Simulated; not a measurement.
# Magnetic state of Gd (Gadolinium) from several starts, part 2 of 2

Wanted: the moments of Gd (Gadolinium) and the energy of each order that was tried.

Plane-wave spin-polarised DFT; first run at PBEsol with U = 6 eV on Gd f; each input names its own settings.

So far, largest site moment (μB): step 2 (start 1: ferro ++) 7.45.

### 3. Run 2 (antiferro +−)

Level of this step: PBEsol with U = 6 eV on Gd f; plane-wave spin-polarised DFT, collinear, default PAW files, self-consistent single point.

Now an order with opposed moments, at the same cutoff and smearing.

input.yaml

```yaml
crystal:
  lattice:
    - [3.636, 0.0, 0.0]
    - [-1.818, 3.1488683682, 0.0]
    - [0.0, 0.0, 5.7826]
  atoms:
    - { symbol: Gd, position: [0.3333333333, 0.6666666667, 0.25], spin: 7.0 }
    - { symbol: Gd, position: [0.6666666667, 0.3333333333, 0.75], spin: -7.0 }
magnetization:
  spin_polarized: true
kpoints:
  mp_grid: { grid: [12, 12, 8] }
hamiltonian:
  xc: pbesol
  hubbard:
    sites: [{ species: Gd, l: f, u_eff: 6.0 }]
    projectors: ortho-atomic
scf:
  occupations: { method: fermi_dirac, width: 0.15 }
  lower_state_search: "off"
checkpoint:
  write: ground.run
  compress: false
  write_wavefunctions: false
  write_every: 100000
output:
  write_density: true
  write_potential: true
  elf: true
  volumetric_format: npy
```

Started as:

```
dft run input.yaml --threads 4 --pin off --max-ram 8192MiB --backend cpu --events-out ev --progress --plain --runs-dir out
```

Numbers of over 12 decimals in the logs are rounded to 6 here.

The log of the run:

```text
[...]
Crystal: 2 atoms, lattice volume = 66.207 Å³
Basis set: ecut = 420 eV, 1291 PW (Γ)
Bands: 30, of which v1, the nominal top of the filled ones, is band 18 counted from 1 (17 counted from 0)
Symmetry: 12 space group operations
[...]
k-points: 95 of 1152 (time reversal used)
[...]
Starting moments: Σ|m| = 14 μB on 2 of 2 sites
Starting magnetic order: antiferromagnet; an inversion exchanges its spin sublattices: spin-degenerate at every k-point
[...]
SCF iter   1: F=—  HF=-18451.091221 eV  |F-HF|=—  |Δ(HF+E_count)|=         —  Δρ=2.70e-1 (↑2.70e-1 ↓2.70e-1)  dr2=2.58e0  dr2_m=4.37e1  M=-0.000 μB ∫|m|=15.528 μB  β_m=1.00  ethr=3.10e-3  ⟨swp⟩=4.9  Hψ=20982  notcnv=0
[...]
SCF iter  13: F=-18455.751107 eV  HF=-18455.751107 eV  |F-HF|=2.89e-8  |Δ(HF+E_count)|=   1.02e-6  Δρ=4.45e-6 (↑4.45e-6 ↓4.42e-6)  dr2=5.72e-9  dr2_m=1.02e-8  M=-0.000 μB ∫|m|=15.086 μB  ethr=2.78e-10  ⟨swp⟩=6.2  Hψ=24634  notcnv=0
SCF 1, on 30 bands, converged in 13 iterations: F = -18455.751107 eV; the run's SCF on all bands comes behind
[...]
SCF converged after 13 iterations
Magnetization: -0.0000 μB (18.0000 up, 18.0000 down)
Absolute magnetization: 15.0858 μB (∫|ρ↑−ρ↓|, with the PAW one-centre terms)
[...]
Per-site moments (μB) at R_I (Å): [(7.363084, 1.473869), (-7.363084, 1.473869)]
Free energy (F): -18455.751107 eV
[...]
Internal energy: -18455.532345 eV  (E = F + TS)
E sigma→0 (E₀):  -18455.641726 eV
Entropy (-TS):   -0.218762 eV (-109.381 meV/atom)
Fermi energy:    12.125592 eV
[...]
--- Band table (eV; the first three rows and the last of 190) ---
  k-point 0 ↑: bands = [... 14 lower, 3.9827, 7.4179, 10.0936, 13.5243, 13.5243, 13.5881, 14.0814, 14.7453, ... 8 higher]
  k-point 1 ↑: bands = [... 14 lower, 3.9827, 7.5286, 10.0594, 13.3884, 13.4909, 13.4909, 14.0109, 14.5603, ... 8 higher]
  k-point 2 ↑: bands = [... 14 lower, 3.9827, 7.8439, 9.9135, 13.0159, 13.4278, 13.4278, 13.7914, 14.3388, ... 8 higher]
  k-point 94 ↓: bands = [... 14 lower, 3.9522, 11.5295, 11.6229, 11.6750, 11.8805, 12.3720, 13.2949, 14.6772, ... 8 higher]
Bands: 31, of which v1, the nominal top of the filled ones, is band 18 counted from 1 (17 counted from 0)
[...]
SCF iter   2: F=-18455.751107 eV  HF=-18455.751107 eV  |F-HF|=2.28e-8  |Δ(HF+E_count)|=   6.94e-9  Δρ=3.63e-6 (↑3.63e-6 ↓3.62e-6)  dr2=3.02e-9  dr2_m=7.13e-9  M=-0.000 μB ∫|m|=15.086 μB  ethr=1.59e-11  ⟨swp⟩=7.3  Hψ=25482  notcnv=0
SCF 2 converged in 2 iterations: F = -18455.751107 eV  dr2 = 3.02e-9
SCF converged after 15 iterations (13 of them on 30 bands)
Magnetization: -0.0000 μB (18.0000 up, 18.0000 down)
Absolute magnetization: 15.0857 μB (∫|ρ↑−ρ↓|, with the PAW one-centre terms)
[...]
Per-site moments (μB) at R_I (Å): [(7.363071, 1.473869), (-7.363071, 1.473869)]
Free energy (F): -18455.751107 eV
[...]
Internal energy: -18455.532342 eV  (E = F + TS)
E sigma→0 (E₀):  -18455.641725 eV
Entropy (-TS):   -0.218765 eV (-109.382 meV/atom)
Fermi energy:    12.125590 eV
[...]
--- Band table (eV; the first three rows and the last of 190) ---
  k-point 0 ↑: bands = [... 14 lower, 3.9826, 7.4179, 10.0936, 13.5243, 13.5243, 13.5881, 14.0813, 14.7453, ... 9 higher]
  k-point 1 ↑: bands = [... 14 lower, 3.9826, 7.5286, 10.0594, 13.3884, 13.4909, 13.4909, 14.0109, 14.5603, ... 9 higher]
  k-point 2 ↑: bands = [... 14 lower, 3.9826, 7.8439, 9.9135, 13.0159, 13.4278, 13.4278, 13.7914, 14.3388, ... 9 higher]
  k-point 94 ↓: bands = [... 14 lower, 3.9522, 11.5295, 11.6229, 11.6750, 11.8805, 12.3721, 13.2949, 14.6772, ... 9 higher]
Occupation matrices written to <dir>
```

The job ended after 20 s (4 threads of Arm Neoverse V2, shared host; peak memory 0.71 GiB).

Site moment by atom:

```
atom  site moment (μB)
 Gd1              7.36
 Gd2             -7.36
```

The run ends antiferromagnetic, with moments up to 7.36 μB, 22.3 meV an atom above the first run in free energy.

Spin density in the ac plane at fractional y = 0.333, with atoms of Gd within 0.2 Å of it.

Ten even steps from '_' (-13 e/Å³) to '@' (0 e/Å³), each cell a mean:
```
@@@@@@@@@@@@@@@@@@@@@@@@@@@@
@@@@@@@@@@@@@@@@@@@@@@@@@@@@
@@@@@@@@@@@@@@@@@@@@@@@@@@@@
@@@@@@@@@@@@@@@@##++**%%@@@@
@@@@@@@@@@@@@@%%==__::**@@@@
@@@@@@@@@@@@@@##--__..**@@@@
@@@@@@@@@@@@@@%%**==++%%@@@@
@@@@@@@@@@@@@@@@@@%%%%@@@@@@
@@@@@@@@@@@@@@@@@@@@@@@@@@@@
@@@@@@@@@@@@@@@@@@@@@@@@@@@@
@@@@@@@@@@@@@@@@@@@@@@@@@@@@
@@@@@@@@@@@@@@@@@@@@@@@@@@@@
@@@@@@@@@@@@@@@@@@@@@@@@@@@@
@@@@@@@@@@@@@@@@@@@@@@@@@@@@
@@@@@@@@@@@@@@@@@@@@@@@@@@@@
@@@@@@@@@@@@@@@@@@@@@@@@@@@@
@@@@@@@@@@@@@@@@@@@@@@@@@@@@
@@@@@@@@@@@@@@@@@@@@@@@@@@@@
@@@@@@@@@@@@@@@@@@@@@@@@@@@@
@@@@@@@@@@@@@@@@@@@@@@@@@@@@
@@@@@@@@@@@@@@@@@@@@@@@@@@@@
@@@@@@@@@@@@@@@@@@@@@@@@@@@@
```
Columns run along a (3.6 Å), rows up along c (5.8 Å). Atoms in or near the plane, at fractional coordinates: Gd at (0.67, 0.75).

Valence density in the ac plane at fractional y = 0.333, with atoms of Gd within 0.2 Å of it. It is the smooth field of the valence electrons, not physical close to the nuclei.

Values in e/Å³, 22 rows by 14 columns, each cell a mean:
```
 0  0  0  0  0  0  0  0  0  0  0  0  0  0
 0  0  0  0  0  0  0  0  1  1  1  1  0  0
 0  0  0  0  0  0  1  1  2  3  3  2  1  0
 0  0  0  0  0  0  1  3  6  8  7  4  2  1
 0  0  0  0  0  0  2  5  9 12 11  7  3  1
 0  0  0  0  0  1  2  5 10 13 12  7  3  1
 0  0  0  0  0  0  1  3  7  9  8  5  2  1
 0  0  0  0  0  0  1  2  3  4  4  2  1  0
 0  0  0  0  0  0  0  1  1  1  1  1  0  0
 0  0  0  0  0  0  0  0  0  0  0  0  0  0
 0  0  0  0  0  0  0  0  0  0  0  0  0  0
 0  0  0  0  0  0  0  0  0  0  0  0  0  0
 0  0  0  0  0  0  0  0  0  0  0  0  0  0
 0  0  0  0  0  0  0  0  0  0  0  0  0  0
 0  0  0  0  0  0  0  0  0  0  0  0  0  0
 0  0  1  1  0  0  0  0  0  0  0  0  0  0
 0  0  1  1  0  0  0  0  0  0  0  0  0  0
 0  0  0  0  0  0  0  0  0  0  0  0  0  0
 0  0  0  0  0  0  0  0  0  0  0  0  0  0
 0  0  0  0  0  0  0  0  0  0  0  0  0  0
 0  0  0  0  0  0  0  0  0  0  0  0  0  0
 0  0  0  0  0  0  0  0  0  0  0  0  0  0
```
Columns run along a (3.6 Å), rows up along c (5.8 Å). Atoms in or near the plane, at fractional coordinates: Gd at (0.67, 0.75).

ELF in the ac plane at fractional y = 0.333, with atoms of Gd within 0.2 Å of it. It is the smooth field of the valence electrons, not physical close to the nuclei.

Ten even steps from '_' (0.13) to '@' (0.82), each cell a mean:
```
..------::______......______
__::----..____--++****==..__
__..::..____--##@@@@@@%%++..
____..____::**@@@@@@@@@@%%==
__________--%%@@##--++@@@@++
__________--%%@@##::++@@@@++
____..____::##@@@@%%@@@@%%==
____::..____==##@@@@@@%%**::
__::--::____..==**####++::__
..--==--..______..::::..____
::::::::::..______________..
....__........::::::::::::..
____________..--==++++==::..
____________..--++****==..__
__..::::..____::++****--..__
..--==--::____::==****--____
..--==--::____::==****--____
__::--::..____::++****--____
____....______::++****==..__
____________..--++++++==::__
__________..::::------::::..
..::::::::....__________....
```
Columns run along a (3.6 Å), rows up along c (5.8 Å). Atoms in or near the plane, at fractional coordinates: Gd at (0.67, 0.75).

### 4. Run 3 (antiferro q=(0,0,1/2) +−+−)

Wavevectors q are in fractions of the reciprocal vectors of the first cell as typed.

This order needs a doubled cell of 4 atoms.

input.yaml, the sections that differ from step 3:

```yaml
crystal:
  lattice:
    - [3.636, 0.0, 0.0]
    - [-1.818, 3.1488683682, 0.0]
    - [0.0, 0.0, 11.5652]
  atoms:
    - { symbol: Gd, position: [0.3333333333, 0.6666666667, 0.125], spin: 7.0 }
    - { symbol: Gd, position: [0.3333333333, 0.6666666667, 0.625], spin: -7.0 }
    - { symbol: Gd, position: [0.6666666667, 0.3333333333, 0.375], spin: 7.0 }
    - { symbol: Gd, position: [0.6666666667, 0.3333333333, 0.875], spin: -7.0 }
kpoints:
  mp_grid: { grid: [12, 12, 4] }
# magnetization, hamiltonian, scf, checkpoint: as in step 3
# output: removed
```

The log of the run:

```text
[...]
Crystal: 4 atoms, lattice volume = 132.413 Å³
Basis set: ecut = 420 eV, 2547 PW (Γ)
Bands: 60, of which v1, the nominal top of the filled ones, is band 36 counted from 1 (35 counted from 0)
Symmetry: 12 space group operations
[...]
k-points: 69 of 576
[...]
Starting moments: Σ|m| = 28 μB on 4 of 4 sites
[...]
k-point 1 ↑: bands = [... 32 lower, 9.4426, 10.2118, 12.7767, 13.1720, 13.2848, 13.2848, 13.4923, 13.4923, ... 21 higher]
  k-point 2 ↑: bands = [... 32 lower, 9.6234, 10.2274, 12.8365, 13.1352, 13.2755, 13.2755, 13.4918, 13.5007, ... 21 higher]
  k-point 68 ↓: bands = [... 32 lower, 11.2832, 11.5638, 11.7029, 11.7160, 11.7160, 12.2306, 12.9848, 12.9848, ... 21 higher]
Occupation matrices written to <dir>
[key lines of the parts left out:]
SCF converged after 23 iterations (21 of them on 60 bands)
Magnetization: 0.0000 μB (36.0000 up, 36.0000 down)
Free energy (F): -36911.553374 eV
Fermi energy:    12.170677 eV
```

Run time: 23 s. Hardware: 4 threads; peak memory 1.1 GiB; 90 s of CPU time.

Site moment by atom:

```
atom  site moment (μB)
 Gd1              7.43
 Gd2             -7.43
 Gd3              7.43
 Gd4             -7.43
```

The run ends antiferromagnetic, with moments up to 7.43 μB, 9.54 meV an atom above the first run in free energy.

### 5. Start 4: antiferro q=(0,1/2,0) +−+−

The density is converged from the given moments; the state reached depends on that start.

This order needs a doubled cell of 4 atoms.

This run holds the same structure in another cell (b 3.636 → 7.272 Å, c 11.565 → 5.783 Å).

input.yaml, the sections that differ from step 4:

```yaml
crystal:
  lattice:
    - [3.636, 0.0, 0.0]
    - [-3.636, 6.2977367364, 0.0]
    - [0.0, 0.0, 5.7826]
  atoms:
    - { symbol: Gd, position: [0.3333333333, 0.3333333334, 0.25], spin: 7.0 }
    - { symbol: Gd, position: [0.3333333333, 0.8333333333, 0.25], spin: -7.0 }
    - { symbol: Gd, position: [0.6666666667, 0.1666666666, 0.75], spin: 7.0 }
    - { symbol: Gd, position: [0.6666666667, 0.6666666666, 0.75], spin: -7.0 }
kpoints:
  mp_grid: { grid: [12, 6, 8] }
# magnetization, hamiltonian, scf, checkpoint: as in step 4
```

The log of the run:

```text
[...]
Crystal: 4 atoms, lattice volume = 132.413 Å³
Basis set: ecut = 420 eV, 2599 PW (Γ)
Bands: 60, of which v1, the nominal top of the filled ones, is band 36 counted from 1 (35 counted from 0)
Symmetry: 8 space group operations
[...]
k-points: 125 of 576
[...]
Starting moments: Σ|m| = 28 μB on 4 of 4 sites
[...]
k-point 1 ↑: bands = [... 32 lower, 10.3146, 10.7961, 11.4071, 12.2091, 13.2857, 13.4534, 13.6265, 13.8137, ... 21 higher]
  k-point 2 ↑: bands = [... 32 lower, 10.1643, 10.7624, 11.8691, 11.8724, 13.0764, 13.3759, 13.5103, 13.7698, ... 21 higher]
  k-point 124 ↓: bands = [... 32 lower, 11.2240, 11.2240, 12.0828, 12.0828, 12.5474, 12.5474, 12.7514, 12.7514, ... 21 higher]
Occupation matrices written to <dir>
[key lines of the parts left out:]
SCF converged after 15 iterations (13 of them on 60 bands)
Magnetization: -0.0000 μB (36.0000 up, 36.0000 down)
Free energy (F): -36911.502942 eV
Fermi energy:    12.127032 eV
```

Wall time 70 s (4 threads); peak memory 1.8 GiB.

The run ends antiferromagnetic, with moments up to 7.38 μB, 22.2 meV an atom above the first run in free energy.

### 6. Start 5: antiferro q=(0,1/2,1/2) +−+−

The cell is doubled to 4 atoms to hold this order.

This run holds the same structure in another cell (c 5.783 → 6.831 Å, α 90.0 → 57.8°, β 90.0 → 105.4°).

input.yaml, the sections that differ from step 5:

```yaml
crystal:
  lattice:
    - [3.636, 0.0, 0.0]
    - [-3.636, 6.2977367364, 0.0]
    - [-1.818, 3.1488683682, 5.7826]
  atoms:
    - { symbol: Gd, position: [0.3333333333, 0.2083333333, 0.25], spin: 7.0 }
    - { symbol: Gd, position: [0.3333333333, 0.7083333333, 0.25], spin: -7.0 }
    - { symbol: Gd, position: [0.6666666667, 0.7916666666, 0.75], spin: 7.0 }
    - { symbol: Gd, position: [0.6666666667, 0.2916666666, 0.75], spin: -7.0 }
kpoints:
  mp_grid: { grid: [14, 7, 14] }
# magnetization, hamiltonian, scf, checkpoint: as in step 5
```

The log of the run:

```text
[...]
Crystal: 4 atoms, lattice volume = 132.413 Å³
Basis set: ecut = 420 eV, 2583 PW (Γ)
Bands: 60, of which v1, the nominal top of the filled ones, is band 36 counted from 1 (35 counted from 0)
Symmetry: 4 space group operations
[...]
k-points: 372 of 1372
[...]
Starting moments: Σ|m| = 28 μB on 4 of 4 sites
[...]
k-point 1 ↑: bands = [... 32 lower, 10.2207, 10.4537, 11.9271, 12.1420, 13.4030, 13.7553, 13.7614, 13.9150, ... 21 higher]
  k-point 2 ↑: bands = [... 32 lower, 10.1677, 10.5955, 11.8402, 12.1221, 13.2634, 13.6286, 13.7034, 13.8723, ... 21 higher]
  k-point 371 ↓: bands = [... 32 lower, 10.9996, 11.3703, 11.6645, 11.8329, 12.1598, 12.3821, 12.9128, 13.1475, ... 21 higher]
Occupation matrices written to <dir>
[key lines of the parts left out:]
SCF converged after 20 iterations (18 of them on 60 bands)
Magnetization: 0.0000 μB (36.0000 up, 36.0000 down)
Free energy (F): -36911.483001 eV
Fermi energy:    12.132892 eV
```

The job ended after 2 min (4 threads; peak memory 4.1 GiB; 7.6 min of CPU time).

The run ends antiferromagnetic, with moments up to 7.35 μB, 27.1 meV an atom above the first run in free energy.

### 7. Run 6 (antiferro q=(0,1/2,0) +−−+)

This order needs a doubled cell of 4 atoms.

input.yaml, the sections that differ from step 6:

```yaml
crystal:
  lattice:
    - [3.636, 0.0, 0.0]
    - [-3.636, 6.2977367364, 0.0]
    - [0.0, 0.0, 5.7826]
  atoms:
    - { symbol: Gd, position: [0.3333333333, 0.3333333334, 0.25], spin: 7.0 }
    - { symbol: Gd, position: [0.3333333333, 0.8333333333, 0.25], spin: -7.0 }
    - { symbol: Gd, position: [0.6666666667, 0.1666666666, 0.75], spin: -7.0 }
    - { symbol: Gd, position: [0.6666666667, 0.6666666666, 0.75], spin: 7.0 }
kpoints:
  mp_grid: { grid: [12, 6, 8] }
# magnetization, hamiltonian, scf, checkpoint: as in step 6
```

The log of the run:

```text
[...]
Crystal: 4 atoms, lattice volume = 132.413 Å³
Basis set: ecut = 420 eV, 2599 PW (Γ)
Bands: 60, of which v1, the nominal top of the filled ones, is band 36 counted from 1 (35 counted from 0)
Symmetry: 8 space group operations
[...]
k-points: 125 of 576
[...]
Starting moments: Σ|m| = 28 μB on 4 of 4 sites
[...]
k-point 1 ↑: bands = [... 32 lower, 10.3153, 10.7270, 11.3689, 12.2058, 13.4111, 13.6115, 13.6768, 13.7317, ... 21 higher]
  k-point 2 ↑: bands = [... 32 lower, 10.1823, 10.7248, 11.8112, 11.8687, 13.0771, 13.6136, 13.6540, 13.6840, ... 21 higher]
  k-point 124 ↓: bands = [... 32 lower, 10.9658, 10.9658, 12.2391, 12.2391, 12.3235, 12.3235, 12.7290, 12.7290, ... 21 higher]
Occupation matrices written to <dir>
[key lines of the parts left out:]
SCF converged after 21 iterations (19 of them on 60 bands)
Magnetization: -0.0000 μB (36.0000 up, 36.0000 down)
Free energy (F): -36911.440968 eV
Fermi energy:    12.120877 eV
```

The job ended after 80 s (4 threads; peak memory 1.8 GiB; 5.3 min of CPU time).

The run ends antiferromagnetic, with moments up to 7.30 μB, 37.6 meV an atom above the first run in free energy.

### 8. Energies of the orders

Lowest of the starts tried; no proof of the ground state. Ranking, by row:

```
                 typed order        final state  order kept  energy over the lowest (meV an atom)  energy (meV a magnetic atom)  largest moment (μB)  net moment (μB a cell)  atoms
                    ferro ++      ferromagnetic         yes                                     0                             0                7.452                   15.48      2
  antiferro q=(0,0,1/2) +-+-  antiferromagnetic         yes                                 9.544                         9.544                 7.43                       0      4
  antiferro q=(0,1/2,0) +-+-  antiferromagnetic         yes                                 22.15                         22.15                7.379                       0      4
                antiferro +-  antiferromagnetic         yes                                 22.33                         22.33                7.363                       0      2
antiferro q=(0,1/2,1/2) +-+-  antiferromagnetic         yes                                 27.14                         27.14                7.349                       0      4
  antiferro q=(0,1/2,0) +--+  antiferromagnetic         yes                                 37.65                         37.65                7.299                       0      4
```

### 9. Against a Heisenberg model

Couplings from a run on the lowest state (constrained moments), the nearest shells, then any above a tenth of the largest J:

```
 pair  distance (Å)  mean J (meV)  range within the shell (meV)
Gd–Gd          3.57          1.33                             0
Gd–Gd          3.64          1.56                             0
Gd–Gd          5.10        -0.828                             0
Gd–Gd          5.78        -0.672                             0
Gd–Gd          6.26        0.0646                             0
Gd–Gd          6.30        0.0938                             0
Gd–Gd          6.83        -0.110                             0
Gd–Gd          7.27        -0.139                             0
Gd–Gd          8.10         0.236                             0
Gd–Gd          8.92         0.202                             0
```

With E = −Σ J e·e over ordered pairs, summed pair by pair out to 11.48 Å, the orders cost (meV a magnetic atom):

```
                 typed order  self-consistent  from the couplings
                    ferro ++              0.0                 0.0
  antiferro q=(0,0,1/2) +-+-              9.5                 6.8
  antiferro q=(0,1/2,0) +-+-             22.2                11.9
                antiferro +-             22.3                15.6
antiferro q=(0,1/2,1/2) +-+-             27.1                19.4
  antiferro q=(0,1/2,0) +--+             37.6                32.2
```

### 10. Summary of results

```yaml
lowest_state_found: ferromagnetic (typed ferro ++)
largest_site_moment_in_that_state: 7.45 μB
net_moment_a_cell_in_that_state: 15.5 μB
next_state: antiferromagnetic, 9.54 meV a magnetic atom higher
```

Of the runs that finished, the ferromagnetic state from the start «ferro ++» lies lowest, with moments up to 7.45 μB, 9.5 meV a magnetic atom below the next, an antiferromagnetic state. The moments on Gd change by no more than 3 % between the orders, so they keep their size. The couplings rank the orders as the self-consistent runs do; the largest miss is 10.2 meV, on an order at 22.2 meV. These are free energies at a smearing of 0.15 eV; extrapolated to zero width the step to the next state is 18.0 meV a magnetic atom.

**Limits.** The k meshes of the cells are not all equivalent, which blurs small differences. Only free energies at a smearing of 0.15 eV are compared; with states at the Fermi level the differences shift at zero width. Only 6 distinct end states were reached, which is no proof of the ground state: further patterns and wavevectors are not in the ranking. The cell is a database entry; whether it is the phase that this substance takes at low temperature was not checked, so the results belong to this structure alone. The program's own search for lower states was off in the run that this rests on. The 4f shell is half filled, so it carries no orbital moment to first order.

[Logs and program files are shortened in this print: banners, set-up blocks, solver, clock and traceback lines can be left out without a mark of their own.]

[Logs are printed without paths, hosts, clocks, repeated set-up lines and the standing remarks that a program may print on its own settings, such as how far it seeks lower states.]

[Hosts, paths, dates, database ids (printed as entryN), source tags and the programs' standing remarks are cut or masked in the printed files.]

[Where a cell is said to come from a database of computed structures, the database is the Materials Project.]
